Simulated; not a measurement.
# MoSe2 (model structure) sheet: optical absorption, part 2 of 2

Wanted: the polarisability per area and the absorbance of a MoSe2 (model structure) sheet. The cell was made here by substitution or stacking, whether or not such a phase is known.

DFT, PBE, plane-wave PAW, default files, scalar-relativistic, independent-particle optical response without local fields.

So far: The structure; Relaxation.

**3. Ground state and bands**

First the ground state: is it a metal or has it a gap?

This step: DFT, PBE, plane-wave PAW, default files, scalar-relativistic, ground state.

The cell differs from the one that the last finished run ended in (c 30.419 → 18.340 Å).

Contents of input.yaml:

```yaml
crystal:
  lattice:
    - [3.3198478681, 0.0, 0.0]
    - [1.659923934, 2.8750725904, 0.0]
    - [0.0, 0.0, 18.34]
  atoms:
    - { symbol: Mo, position: [0.6666666667, 0.6666666667, 0.5000006792] }
    - { symbol: Se, position: [0.0, 0.0, 0.4090009577] }
    - { symbol: Se, position: [0.0, 0.0, 0.5909990423] }
kpoints:
  mp_grid: { grid: [9, 9, 1] }
  band_path:
    path:
      - [0.0, 0.0, 0.0]
      - [0.0, -0.5, 0.0]
      - [0.33333333, -0.33333333, 0.0]
      - [0.0, 0.0, 0.0]
    npoints: 20
scf:
  occupations: { method: fermi_dirac, width: 0.05 }
  n_extra_bands: 7
hamiltonian:
  xc: pbe
  pseudopotentials: { kind: paw }
output:
  forces: true
  stress: true
  populations: true
  write_bands: true
```

Command:

```console
$ dft run input.yaml --threads 4 --pin off --max-ram 8192MiB --backend cpu --events-out ev --progress --plain --runs-dir out
```

Numbers of over 12 decimals in the logs are rounded to 6 here.

Output:

```text
Warning: the atoms were moved onto the symmetric positions of the space group found under crystal.symmetry.tolerance 1.0e-5 (fractional; no operation is sought that the atoms, as they stand in a round, miss by more than twice it, and no atom is moved by as much as it), and the run uses the moved positions. Before a round's move an operation carried an atom to 1.66e-5 Å from where it should land, the largest such dist [...]
[...]
Crystal: 3 atoms, lattice volume = 175.052 Å³
Basis set: ecut = 420 eV, 3457 PW (Γ), exchange–correlation on 48×48×250 points (8 copies of the dense FFT grid, shifted against one another)
Bands: 30, of which v1, the nominal top of the filled ones, is band 23 counted from 1 (22 counted from 0)
Symmetry: 12 space group operations
[...]
k-points: 12 of 81 (time reversal used)
[...]
SCF iter   1: F=—  HF=-15896.219768 eV  |F-HF|=—  |Δ(HF+E_count)|=         —  Δρ=2.87e-3  dr2=5.21e-3  ethr=1.77e-3  ⟨swp⟩=8.6  Hψ=1733  notcnv=0
[...]
SCF iter   7: F=-15896.226667 eV  HF=-15896.226667 eV  |F-HF|=2.32e-8  |Δ(HF+E_count)|=   9.05e-8  Δρ=4.19e-6  dr2=2.17e-8  ethr=2.17e-10  ⟨swp⟩=11.4  Hψ=1913  notcnv=0
SCF 1 converged in 7 iterations: F = -15896.226667 eV  dr2 = 2.17e-8
[...]
NSCF: frozen V_eff on 61 k-points
SCF converged after 7 iterations
Free energy (F): -15896.226667 eV
[...]
Internal energy: -15896.226667 eV  (E = F + TS)
E sigma→0 (E₀):  -15896.226667 eV
Entropy (-TS):   -0.000000 eV (-0.000 meV/atom)
Fermi energy:    1.412571 eV
[...]
--- Forces (eV/Å), atoms counted from 1 ---
  atom   1  Mo     0.00000000    -0.00000000     0.00000000
  atom   2  Se     0.00000000     0.00000000     0.00003298
  atom   3  Se    -0.00000000     0.00000000    -0.00003298
  max |Σ_I F_I| component: 3.24e-17 eV/Å
--- Stress (GPa, compression-positive) ---
        0.000517       0.000000       0.000000
        0.000000       0.000517       0.000000
        0.000000       0.000000      -0.000236
  P = ⅓ Tr σ = 0.0003 GPa (0.003 kbar)
--- Band table (eV; the first three rows and the last of 12) ---
  k-point 0: bands = [... 19 lower, -1.1297, -0.4642, -0.4642, 0.4370, 3.5154, 3.5154, 3.7495, 3.7495, ... 3 higher]
  k-point 1: bands = [... 19 lower, -1.2748, -0.7238, -0.2750, 0.3728, 3.1203, 3.1220, 3.5099, 3.7544, ... 3 higher]
  k-point 2: bands = [... 19 lower, -1.2600, -0.8459, -0.5241, 0.0296, 2.5442, 3.0283, 3.0839, 4.2003, ... 3 higher]
  k-point 11: bands = [... 19 lower, -2.6946, -2.2212, -1.4166, 0.6891, 2.1377, 3.2736, 3.7308, 5.0142, ... 3 higher]
--- Löwdin populations: 3 sites ---
  site symbol       q [e]
     0     Mo     13.7426
     1     Se     16.0434
     2     Se     16.0434
  spilling = 0.003710 (of n_electrons = 46.000000)
```

It took 5 s on 4 threads of Arm Neoverse V2, shared host; peak memory 0.53 GiB.

Numbers from this step:

```
free energy                  : -15896.2267 eV
Fermi energy                 : 1.413 eV
gap by band count            : 1.449 eV
electrons                    : 46
symmetry operations          : 12
gap on the path              : 1.449 eV
least direct gap on the path : 1.449 eV
```

There is a gap, 1.45 eV on the path, so no carriers' term is needed.

Electronic bands along the path, in eV, zero at the Fermi level; v1 is the highest filled band, c1 the lowest empty one:

```csv
point,v4,v3,v2,v1,c1,c2,c3,c4
Γ,-2.54,-1.88,-1.88,-0.98,2.10,2.10,2.34,2.34
halfway,-2.81,-2.13,-2.06,-1.50,1.10,1.50,1.79,2.89
M,-3.47,-2.60,-1.42,-1.40,1.14,1.56,2.79,3.27
halfway,-3.67,-2.99,-2.61,-0.97,1.08,1.83,2.33,3.22
K,-4.11,-3.63,-2.83,-0.72,0.72,1.86,2.32,3.60
halfway,-3.61,-2.44,-1.73,-1.44,0.90,1.45,1.56,3.10
Γ,-2.54,-1.88,-1.88,-0.98,2.10,2.10,2.34,2.34
```

**4. Spectrum**

The spectrum is a sum over vertical transitions between filled and empty bands at the fixed density, so many empty bands are needed.

This step: DFT, PBE, plane-wave PAW, default files, scalar-relativistic, independent-particle optical response without local fields.

input.yaml, the sections that differ from step 3:

```yaml
kpoints:
  mp_grid: { grid: [9, 9, 1] }
scf:
  occupations: { method: fixed }
output:
  optics:
    e_range: [0, 10]
    de: 0.05
    sigma: 0.05
    nscf_kmesh: { grid: [18, 18, 1] }
    bands: { spectra_wanted_up_to: 10 }
# crystal, hamiltonian: as in step 3
```

Output:

```text
[...]
Crystal: 3 atoms, lattice volume = 175.052 Å³
Basis set: ecut = 420 eV, 3457 PW (Γ)
Bands: 28, of which v1, the nominal top of the filled ones, is band 23 counted from 1 (22 counted from 0)
Symmetry: 12 space group operations
[...]
k-points: 12 of 81 (time reversal used)
[...]
SCF iter   1: F=—  HF=-15896.219877 eV  |F-HF|=—  |Δ(HF+E_count)|=         —  Δρ=2.88e-3  dr2=5.01e-3  ethr=1.77e-3  ⟨swp⟩=5.1  Hψ=1268  notcnv=0  defer=28
[...]
SCF iter  10: F=-15896.226686 eV  HF=-15896.226686 eV  |F-HF|=5.46e-12  |Δ(HF+E_count)|=  3.64e-11  Δρ=2.22e-8  dr2=1.17e-12  ethr=1.00e-12  ⟨swp⟩=11.7  Hψ=1367  notcnv=0
SCF 1 converged in 10 iterations: F = -15896.226686 eV  dr2 = 1.17e-12
[...]
output.optics: what the bands over the 45 summed would add to eps1, eps2 and the energy-loss function is held between a lower and an upper bound (10 Lanczos steps). eps1, eps2 and their loss function (loss_summed_bands) are given on every row as the summed bands alone make them. Along an axis, on a row where the two bounds hold the loss function to about 1 % of the greater of itself and 0.5 % of |1/eps|, its cell (loss_completed) is given, with the completed eps1 and eps2 that it is formed of (a cell that is left empty reads nan in the table and null in the record). The two bounds hold it so along every axis on all 201 rows up to 10.000 eV. [rest of the remark cut]
SCF converged after 10 iterations
Free energy (F): -15896.226686 eV
[...]
Internal energy: -15896.226686 eV  (E = F + TS)
E sigma→0 (E₀):  -15896.226686 eV
Fermi energy:    0.689273 eV
[...]
--- Band table (eV; the first three rows and the last of 12) ---
  k-point 0: bands = [... 19 lower, -1.1295, -0.4640, -0.4640, 0.4371, 3.5156, 3.5156, 3.7497, 3.7497, ... 1 higher]
  k-point 1: bands = [... 19 lower, -1.2747, -0.7236, -0.2749, 0.3729, 3.1205, 3.1221, 3.5100, 3.7546, ... 1 higher]
  k-point 2: bands = [... 19 lower, -1.2598, -0.8457, -0.5239, 0.0298, 2.5444, 3.0284, 3.0841, 4.2005, ... 1 higher]
  k-point 11: bands = [... 19 lower, -2.6945, -2.2211, -1.4165, 0.6893, 2.1379, 3.2738, 3.7310, 5.0143, ... 1 higher]
```

The job ended after 32 s (4 threads; peak memory 1.1 GiB).

Numbers from this step:

* static polarisability along x: 8.470 Å
* onset (0.5 % absorbance, or the direct gap if higher): 1.449 eV
* strongest absorbance peak: 2.367 eV
* peak absorbance: 25.63 %
* least direct gap on the mesh: 1.449 eV
* bands summed: 45
* spectra valid up to: 13.18 eV
* program's estimate of the k-sum error in Im epsilon: 0.16 %
* electrons in the f-sum: 20.31

The absorbance of the free sheet, E ∥ x or y has structure finer than the step of the table below, so its rows give means over 0.25 eV, whole bins alone (the curve runs from 0 to 10 eV). Peaks (eV: height): 2.350: 25.2, 3.000: 24.2, 3.900: 23.0, 4.650: 18.2, 5.850: 19.0, 8.000: 9.06, 9.750: 18.2.

The absorbance of the free sheet, E ∥ x or y by photon energy; means over each step:

photon energy (eV), absorbance of the free sheet, E ∥ x or y (%) and a bar from the least value:
```
     1.00        0.0 
     1.25        0.0 
     1.50        3.2 #####
     1.75        4.7 #######
     2.00        5.7 #########
     2.25       14.6 ######################
     2.50       20.0 ##############################
     2.75       11.0 ################
     3.00       20.1 ##############################
     3.25       20.1 ##############################
     3.50       14.9 ######################
     3.75       16.0 ########################
     4.00       19.6 #############################
     4.25       14.9 ######################
     4.50       14.9 ######################
     4.75       15.8 #######################
     5.00       13.7 ####################
     5.25       13.7 ####################
     5.50       15.3 #######################
     5.75       17.6 ##########################
     6.00       12.7 ###################
     6.25        9.6 ##############
     6.50        5.5 ########
     6.75        7.9 ############
     7.00        7.3 ###########
     7.25        6.2 #########
     7.50        3.4 #####
     7.75        6.6 ##########
     8.00        8.1 ############
     8.25        6.1 #########
     8.50        7.0 ##########
     8.75        7.8 ############
     9.00        8.7 #############
     9.25       11.0 ################
     9.50       15.1 #######################
     9.75       17.3 ##########################
```

The Im polarisability per area, E ∥ x or y has structure finer than the step of the table below, so its rows give means over 0.5 eV, whole bins alone (the curve runs from 0 to 10 eV). Peaks (eV: height): 2.35: 23.5, 3.00: 17.2, 3.90: 12.3.

Im polarisability per area, E ∥ x or y against photon energy; means over each step:

photon energy (eV), Im polarisability per area, E ∥ x or y (Å) and a bar:
```
      1.0        0.0 
      1.5        2.9 ######
      2.0        5.3 ###########
      2.5       14.7 ##############################
      3.0       11.6 ########################
      3.5        8.7 ##################
      4.0        9.0 ##################
      4.5        6.4 #############
      5.0        5.0 ##########
      5.5        5.4 ###########
      6.0        4.2 #########
      6.5        1.8 ####
      7.0        1.8 ####
      7.5        0.9 ##
      8.0        1.6 ###
      8.5        1.4 ###
      9.0        1.7 ###
      9.5        2.9 ######
```

Re polarisability per area, E ∥ x or y against photon energy:

photon energy (eV), Re polarisability per area, E ∥ x or y (Å) and a bar from the least value:
```
      0.0        8.5 #####################
      0.5        8.8 ######################
      1.0        9.9 #######################
      1.5       13.8 ##############################
      2.0       13.3 #############################
      2.5       -1.6 ####
      3.0        5.4 ################
      3.5       -0.9 #####
      4.0       -3.3 #
      4.5       -0.9 #####
      5.0       -1.8 ####
      5.5       -0.9 #####
      6.0       -4.1 
      6.5       -2.1 ###
      7.0       -1.6 ####
      7.5       -0.9 #####
      8.0       -0.6 ######
      8.5        0.2 #######
      9.0        0.4 #######
      9.5        0.0 #######
     10.0       -1.3 #####
```

**5. Static response with local fields**

A static field by perturbation theory: the induced potential is included, and the Born charges come with it.

This step: DFT, PBE, plane-wave PAW, default files, scalar-relativistic, static field response by perturbation theory with local fields.

input.yaml, the sections that differ from step 4:

```yaml
crystal:
  lattice:
    - [3.3198478681, 0.0, 0.0]
    - [1.659923934, 2.8750725904, 0.0]
    - [0.0, 0.0, 18.34]
  atoms:
    - { symbol: Mo, position: [0.6666666667, 0.6666666667, 0.5000006792] }
    - { symbol: Se, position: [0.0, 0.0, 0.4090009577] }
    - { symbol: Se, position: [0.0, 0.0, 0.5909990423] }
  periodic: [true, true, false]
dielectric: {}
# kpoints, scf, hamiltonian: as in step 4
# output: removed
```

Output:

```text
[...]
Warning: crystal.symmetry: narrowed to the stabiliser of the run's FFT grids — unitary ops 12 → 6. A dielectric: run reduces its k-points by its symmetry operations and, unless it solves one direction alone, fills in the field directions that it does not solve by them, which is exact only for operations that map its FFT grids onto themselves: under any other, a row that it fills in would bear another direction's share of the grids' error, or an atom's Born charges a like atom's. Excluded: 6 operations. The run can therefore solve more perturbations, solve them on more k-points, or both, and cost more. [rest of the remark cut]
[...]
Crystal: 3 atoms, lattice volume = 290.884 Å³
Basis set: ecut = 420 eV, 5777 PW (Γ), exchange–correlation on 48×48×432 points (8 copies of the dense FFT grid, shifted against one another)
Bands: 28, of which v1, the nominal top of the filled ones, is band 23 counted from 1 (22 counted from 0)
Symmetry: 12 space group operations
k-points: 25 of 81 (irreducible under 2 space group operations, time reversal used)
[...]
SCF iter   1: F=—  HF=-15896.222476 eV  |F-HF|=—  |Δ(HF+E_count)|=         —  Δρ=2.23e-3  dr2=5.70e-3  ethr=1.77e-3  ⟨swp⟩=7.0  Hψ=3092  notcnv=0  defer=70
[...]
SCF iter   9: F=-15896.226667 eV  HF=-15896.226667 eV  |F-HF|=6.51e-10  |Δ(HF+E_count)|=  9.42e-10  Δρ=9.41e-8  dr2=2.24e-11  ethr=1.00e-12  ⟨swp⟩=19.1  Hψ=4082  notcnv=0
SCF 1 converged in 9 iterations: F = -15896.226667 eV  dr2 = 2.24e-11
[...]
DFPT response loops at Γ: preconditioner auto → none (the input reference at scf.mixing.eps_inf says where Resta's filter doesn't serve); β = 0.50; Broyden in place of MSR1
── the response to a field inside a basis, on 12×12×1 k-points: an SCF that follows is theirs, and a resumed run solves both again ──
Bands: 24, of which v1, the nominal top of the filled ones, is band 23 counted from 1 (22 counted from 0)
k-points: 42
[...]
Eigensolver: Dense (42 Hₖ)
SCF iter   1: F=—  HF=-15896.213438 eV  |F-HF|=—  |Δ(HF+E_count)|=         —  Δρ=8.82e-5  dr2=4.64e-6  ethr=1.00e-1
[...]
SCF iter   5: F=-15896.213445 eV  HF=-15896.213445 eV  |F-HF|=2.76e-10  |Δ(HF+E_count)|=   2.92e-9  Δρ=1.34e-6  dr2=6.38e-9  ethr=3.43e-10
SCF 1 converged in 5 iterations: F = -15896.213445 eV  dr2 = 6.38e-9
[...]
SCF converged after 9 iterations
Free energy (F): -15896.226667 eV
[...]
Internal energy: -15896.226667 eV  (E = F + TS)
E sigma→0 (E₀):  -15896.226667 eV
Fermi energy:    -5.319608 eV
[...]
--- Band table (eV; the first three rows and the last of 25) ---
  k-point 0: bands = [... 19 lower, -7.1384, -6.4729, -6.4729, -5.5718, -2.4933, -2.4933, -2.2592, -2.2592, ... 1 higher]
  k-point 1: bands = [... 19 lower, -7.2835, -6.7325, -6.2838, -5.6360, -2.8884, -2.8867, -2.4988, -2.2543, ... 1 higher]
  k-point 2: bands = [... 19 lower, -7.2687, -6.8546, -6.5328, -5.9791, -3.4645, -2.9805, -2.9248, -1.8084, ... 1 higher]
  k-point 24: bands = [... 19 lower, -8.3288, -8.1691, -7.1855, -5.5616, -3.5848, -2.6831, -2.5620, -1.2013, ... 1 higher]
--- Dielectric response (ions clamped): 3 representative field directions + reference, inside a basis on a mesh of 144 k-points (Σ response iterations 15) ---
  ε∞ (high-frequency dielectric tensor):
        4.322362     0.000000    -0.000000
        0.000000     4.322362     0.000000
       -0.000000     0.000000     1.182814
  α∞ (the layer's polarisability for a field applied outside it; Å, Gaussian; ε∞ is over the cell's 30.476 Å):
        8.057322     0.000000    -0.000000
        0.000000     8.057322     0.000000
       -0.000000     0.000000     0.443357
  Born effective charges Z* (e; rows j = field, columns β = displacement):
    site 0:
        -1.75981   -0.00000    0.00000
        -0.00000   -1.75981    0.00000
         0.00000    0.00000   -0.10073
    site 1:
         0.87991    0.00000    0.00000
         0.00000    0.87991   -0.00000
        -0.00000   -0.00000    0.05037
    site 2:
         0.87991    0.00000   -0.00000
         0.00000    0.87991   -0.00000
        -0.00000    0.00000    0.05037
  Z* charge neutrality: 1.301e-3 e pre-enforcement
  solved inside a basis spanned on kpoints, on 12×12×1 k-points transformed towards the longest dipole: ε∞ is read to err by 1.3e-2, Z* by 1.8e-2 e (field_mesh: kpoints solves on kpoints); Z* is corrected for what the basis lacks
```

It took 57 s on 4 threads; peak memory 1.4 GiB.

This step gave:

```
static polarisability along x : 8.057 Å
```

Polarisability per area with local fields (Å):

```
8.06 0.00 0.00
0.00 8.06 0.00
0.00 0.00 0.44
```

Diagonal elements. Born, by row:

```csv
atom,Z*xx (e),Z*yy (e),Z*zz (e)
Mo1,-1.76,-1.76,-0.101
Se2,0.88,0.88,0.05
Se3,0.88,0.88,0.05
```

The principal values of the polarisability per area with local fields are 0.44, 8.06 and 8.06 Å.

**6. Summary of results**

* gap on the path: 1.45 eV
* least direct gap on the path: 1.45 eV
* static polarisability along x: 8.47 Å
* onset (0.5 % absorbance, or the direct gap if higher): 1.45 eV
* strongest absorbance peak: 2.37 eV
* peak absorbance: 25.6 %
* static polarisability along x (static response with local fields): 8.06 Å

What this shows: At this level (PBE, independent particles) the MoSe2 sheet has a static in-plane polarisability of 8.47 Å (8.06 Å with local fields) and absorbs 12.0 % of green light at normal incidence. The gap on the path is direct, 1.45 eV. Lines 0.05 eV wide carry a tail of absorption under the direct gap, past the threshold already at 1.40 eV. In the base run the highest peak of the absorbance is 25.6 % of normally incident light, at 2.37 eV (E ∥ x, up to 10 eV). With local fields and the functional's kernel the static response is 8.06 against 8.47 for independent particles (-5 %). In the base spectrum excitons and phonon-assisted transitions are missing, and so are local fields; PBE gaps are as a rule too small, which pulls the onset down and the polarisability up. In the base run ε includes the program's bounded estimate of what the bands above those summed add. In the base run the cell is 18.3 Å high, and the in-plane polarisability is (ε − 1) times that height over 4π; a run in another cell uses its own height.

[Logs are printed without paths, hosts, clocks, repeated set-up lines and the standing remarks that a program may print on its own settings, such as how far it seeks lower states.]

[Hosts, paths, dates, database ids (printed as entryN), source tags and the programs' standing remarks are cut or masked in the printed files.]
